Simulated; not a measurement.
## From the built cell to a ladder of functionals: CsBC2F8 (P2_1/m), displaced supercell

Question: how much do forces, bonds and gap change on relaxation, and how much more on changing the functional?

Method: Kohn-Sham DFT, PBEsol, PAW set soft_1, plane waves; other functionals as single points.

### Step 1. Set-up

The cell holds 96 atoms: 8 Cs, 8 B, 16 C and 64 F. Its edges and angles: a = 11.916 Å, b = 15.256 Å, c = 8.300 Å, α = 90.0°, β = 100.5°, γ = 90.0°. CsBC2F8 (P2_1/m, entry of the Crystallography Open Database) (cell 5.958, 7.628, 8.3, 90, 100.5, 90), 2 x 2 x 1 conventional cells; every coordinate displaced by a Gaussian of 0.05 A.

### Step 2. Script and output

The script builds the cell with ASE, from fixed seeds where it draws at random, so the run can be repeated from this text alone. The 1×1×2 mesh puts more points along the shorter directions, so that along the periodic directions points times cell width come to 11.7 Å or more. A smearing of 0.05 eV is typed, for levels that come near the Fermi level; it changes nothing where a wide gap is open. The PAW files are read from a folder beside the script (unnamed code's set soft_1), and the density starts from superposed atoms. These files were made with PBE and serve the other functionals as an approximation. No cutoff is typed, so the potentials' recommended one is used (420 eV, 500 eV under r2SCAN). Relaxations have a force tolerance of 0.05 eV/Å and at most 83 steps, with the cell free. Other functionals then run as single points, where residual forces and pressure hint at how far their own minimum lies, scaled by the stiffness.

The input, relax_and_compare.py:

```python
import time
import warnings
import numpy as np
from ase.neighborlist import neighbor_list
from ase.spacegroup import crystal
import dft as az

warnings.simplefilter("ignore", az.DeckWarning)
u = crystal(['Cs', 'B', 'C', 'C', 'F', 'F', 'F', 'F', 'F'], [[0.01987, 0.25, 0.22237], [0.6832, 0.25, 0.7928], [0.6867, 0.25, 0.5966], [0.4312, 0.25, 0.835], [0.304, 0.3913, 0.7722], [0.4277, 0.25, 0.9962], [0.4923, 0.25, 0.4913], [0.8058, 0.3886, 0.5511], [0.7945, 0.3976, 0.8666]],
            spacegroup=11, setting=1, cellpar=[5.958, 7.628, 8.2997, 90, 100.5, 90])
atoms = u.repeat([2, 2, 1])
atoms.rattle(0.05, seed=50401)
atoms.wrap()
bond_cut = {('F', 'C'): 1.62, ('F', 'B'): 1.72, ('F', 'Cs'): 3.93, ('C', 'B'): 1.95}  # longest bond (A)
print(atoms.get_chemical_formula(), "-", len(atoms), "atoms; cell", atoms.cell.cellpar().round(3))

def setup(atoms):
    return (
        az.Crystal.from_ase(atoms)
        .calculation()
        .functional("pbesol")
        .pseudopotentials("paw", paw={"folder": "./paw"}, xc_functional="pbe")
        .kpoints(1, 1, 2)
        .occupations("gaussian", width=0.05)
    )

def relaxed(atoms):
    steps = []
    calc = setup(atoms).relax(force_tolerance=0.05, max_steps=83, cell=True).forces()
    keep = lambda event: steps.append(event["data"]) if event["event"] == "relax_step" and event["data"].get("accepted", True) else None
    try:
        az.Session.from_yaml(calc.to_yaml()).plan(threads=4).execute(on_event=keep)
    except az.NonConvergedError as error:
        print("relaxation stopped at the step limit:", str(error).split(". ")[0])
    final = atoms.copy()
    final.set_cell(steps[-1].get("cell_ang", atoms.cell))
    final.positions = steps[-1]["positions_ang"]
    print(f"{len(steps)} steps, energy change {steps[-1]['lagrangian_ev'] - steps[0]['lagrangian_ev']:+.3f} eV, largest force component {steps[-1]['allowed_force_max_ev_ang']:.3f} eV/A", flush=True)
    return final

def gap_of(report):
    e = np.concatenate(report["eigenvalues_ev"]); f = np.concatenate(report["occupations"])
    f = f / f.max()  # a half-filled level counts on both sides, so the gap is then zero
    return e[f > 0.3].max(), e[f < 0.7].min()

free = atoms.copy()
free.set_constraint()
before = setup(free).forces().band_table().stress().run(threads=4).report
start = time.time()
final = relaxed(atoms)
final.set_constraint()
print(f"relaxation took {time.time() - start:.0f} s; cell now", final.cell.cellpar().round(3))
after = setup(final).forces().band_table().stress().run(threads=4).report
print("              F (eV/atom)  largest force  gap (eV)  P (GPa)")
for name, r in (("as built", before), ("relaxed", after)):
    homo, lumo = gap_of(r)
    print(f"{name:12s} {r['free_energy_ev'] / len(atoms):12.5f} {np.linalg.norm(r['forces_ev_ang'], axis=1).max():14.3f} {max(lumo - homo, 0):9.3f} {np.trace(r['stress_gpa']) / 3:8.2f}")

def bonds(a):
    i, j, d = neighbor_list("ijd", a, bond_cut)
    pair = np.array(["-".join(sorted(p)) for p in zip(np.array(a.symbols)[i], np.array(a.symbols)[j])])
    return {str(p): (int((pair == p).sum() // 2), round(float(d[pair == p].mean()), 3), round(float(d[pair == p].std()), 3)) for p in sorted(set(pair))}

print("bonds as built (count, mean, spread):", bonds(atoms))
print("bonds relaxed:                       ", bonds(final))
print("other functionals on the relaxed geometry")
print("    functional  rms force (eV/A)  gap (eV)  P (GPa)  time (s)")
for xc, vdw in [("rpbe", None), ("r2scan", "d4"), ("revpbe", "d3bj")]:
    start = time.time()
    try:
        r = setup(final).functional(xc, dispersion=vdw or 'none').forces().band_table().stress().run(threads=4).report
    except az.DftError as error:
        print(xc, 'failed:', str(error)[:110])
        continue
    homo, lumo = gap_of(r)
    print(f"{xc + ('+' + vdw if vdw else ''):>14s} {np.sqrt(np.mean(np.square(r['forces_ev_ang']))):17.3f} {max(lumo - homo, 0):9.3f} {np.trace(r['stress_gpa']) / 3:8.2f} {time.time() - start:9.1f}", flush=True)
```

Launch:

```console
$ python relax_and_compare.py
```

The log of the run:

```text
C16B8Cs8F64 - 96 atoms; cell [ 11.916  15.256   8.3    90.    100.5    90.   ]
10 steps, energy change -9.387 eV, largest force component 0.013 eV/A
relaxation took 184 s; cell now [ 12.165  15.179   8.247  89.968 100.968  89.988]
              F (eV/atom)  largest force  gap (eV)  P (GPa)
as built      -1053.05393         11.814     5.745     3.89
relaxed       -1053.15171          0.015     6.410     0.00
bonds as built (count, mean, spread): {'B-C': (16, 1.622, 0.087), 'B-F': (16, 1.398, 0.061), 'C-F': (48, 1.36, 0.066), 'Cs-F': (104, 3.311, 0.168)}
bonds relaxed:                        {'B-C': (16, 1.65, 0.01), 'B-F': (16, 1.414, 0.0), 'C-F': (48, 1.366, 0.004), 'Cs-F': (104, 3.303, 0.172)}
other functionals on the relaxed geometry
    functional  rms force (eV/A)  gap (eV)  P (GPa)  time (s)
          rpbe             0.322     6.683     4.49      23.4
RunWarning: concurrent solve slots capped 2 → 1: at 2 slots the entry's largest phase would hold 9.16 GiB against the 7.20 GiB of host memory that it is priced against; at 1 slot it would hold 6.51 GiB (results are unchanged, but for whatever memory decides [...]
     r2scan+d4             0.055     7.210    -0.90      60.7
   revpbe+d3bj             0.280     6.764     2.75      25.9
```

It took 5.7 min on 4 threads of INTEL XEON PLATINUM 8581C at 2.10GHz (Emerald Rapids), shared host; peak memory 6.3 GiB; 22 min of CPU time.

### Step 3. What the run shows

```csv
cell as run,before,after,change
a (Å),11.916,12.165,+2.1 %
b (Å),15.256,15.179,-0.5 %
c (Å),8.300,8.247,-0.6 %
α (°),90.00,89.97,-0.0 %
β (°),100.50,100.97,+0.5 %
γ (°),90.00,89.99,-0.0 %
volume (Å³/atom),15.45,15.57,+0.8 %
```

The atoms that moved most (Å, as changes of fractional coordinates times the final cell):

```csv
atom,dx,dy,dz,length
F34,-0.196,0.061,-0.014,0.206
F88,0.176,0.020,-0.030,0.180
Cs50,0.086,-0.035,0.145,0.172
F62,-0.128,0.074,-0.065,0.162
F45,0.109,0.045,0.105,0.158
C5,-0.122,0.084,0.053,0.158
F86,-0.058,-0.006,-0.142,0.153
F12,0.064,-0.039,0.131,0.150
```

These labels count atoms from 1, where the script counts from 0.

### Step 4. What came out

| Quantity | Value |
| --- | --- |
| energy gained by relaxing | 97.8 meV/atom |
| largest force | 12 → 0.015 eV/Å |
| gap on the mesh | 5.75 → 6.41 eV |
| pressure | 3.89 → 0.00 GPa |
| residual force on the relaxed geometry | 0.055 eV/Å (r2SCAN+D4) to 0.32 eV/Å (RPBE) |
| gap under the other functionals | 6.68 eV (RPBE) to 7.21 eV (r2SCAN+D4) |
| pressure under the other functionals | -0.9 GPa (r2SCAN+D4) to 4.5 GPa (RPBE), against 0.0 GPa for the relaxing one |

What this shows: Relaxing lowers the energy by 97.8 meV/atom over 10 accepted steps, the start counted, which includes undoing the random displacements of the start. The cell grew by 0.8 % in volume. Mean bond lengths within the typed cutoffs (spread in brackets): B-C 1.622 (0.087) → 1.650 (0.010) Å; B-F 1.398 (0.061) → 1.414 (0.000) Å; C-F 1.360 (0.066) → 1.366 (0.004) Å; Cs-F 3.311 (0.168) → 3.303 (0.172) Å. Relaxing widens the gap by 0.66 eV. On that geometry RPBE leaves the largest residual forces, 0.32 eV/Å r.m.s. against 0.003 for the functional that relaxed it. The other functionals move the gap by up to 0.80 eV, against 0.66 eV for the relaxation. Part of the relaxation's effect on the gap and on the spread of bonds only undoes the random displacements. Unless the band edges fold onto the sampled k-points, the gap at this level is narrower than the printed one, by up to an eV in wide bands, and a small gap may close. Local and semilocal functionals put gaps too low. The files' partial waves and projectors were made with PBE, which enters the differences between functionals, as does r2SCAN's higher cutoff.

[Logs are printed without paths, hosts, clocks, repeated set-up lines and the standing remarks that a program may print on its own settings, such as how far it seeks lower states.]

[Hosts, paths, dates, database ids (printed as entryN), source tags and the programs' standing remarks are cut or masked in the printed files.]

[Scripts of this kind were picked in part by their result: those with far moves, changed bonds, near-zero gaps or large misses at database cells are mostly left out.]
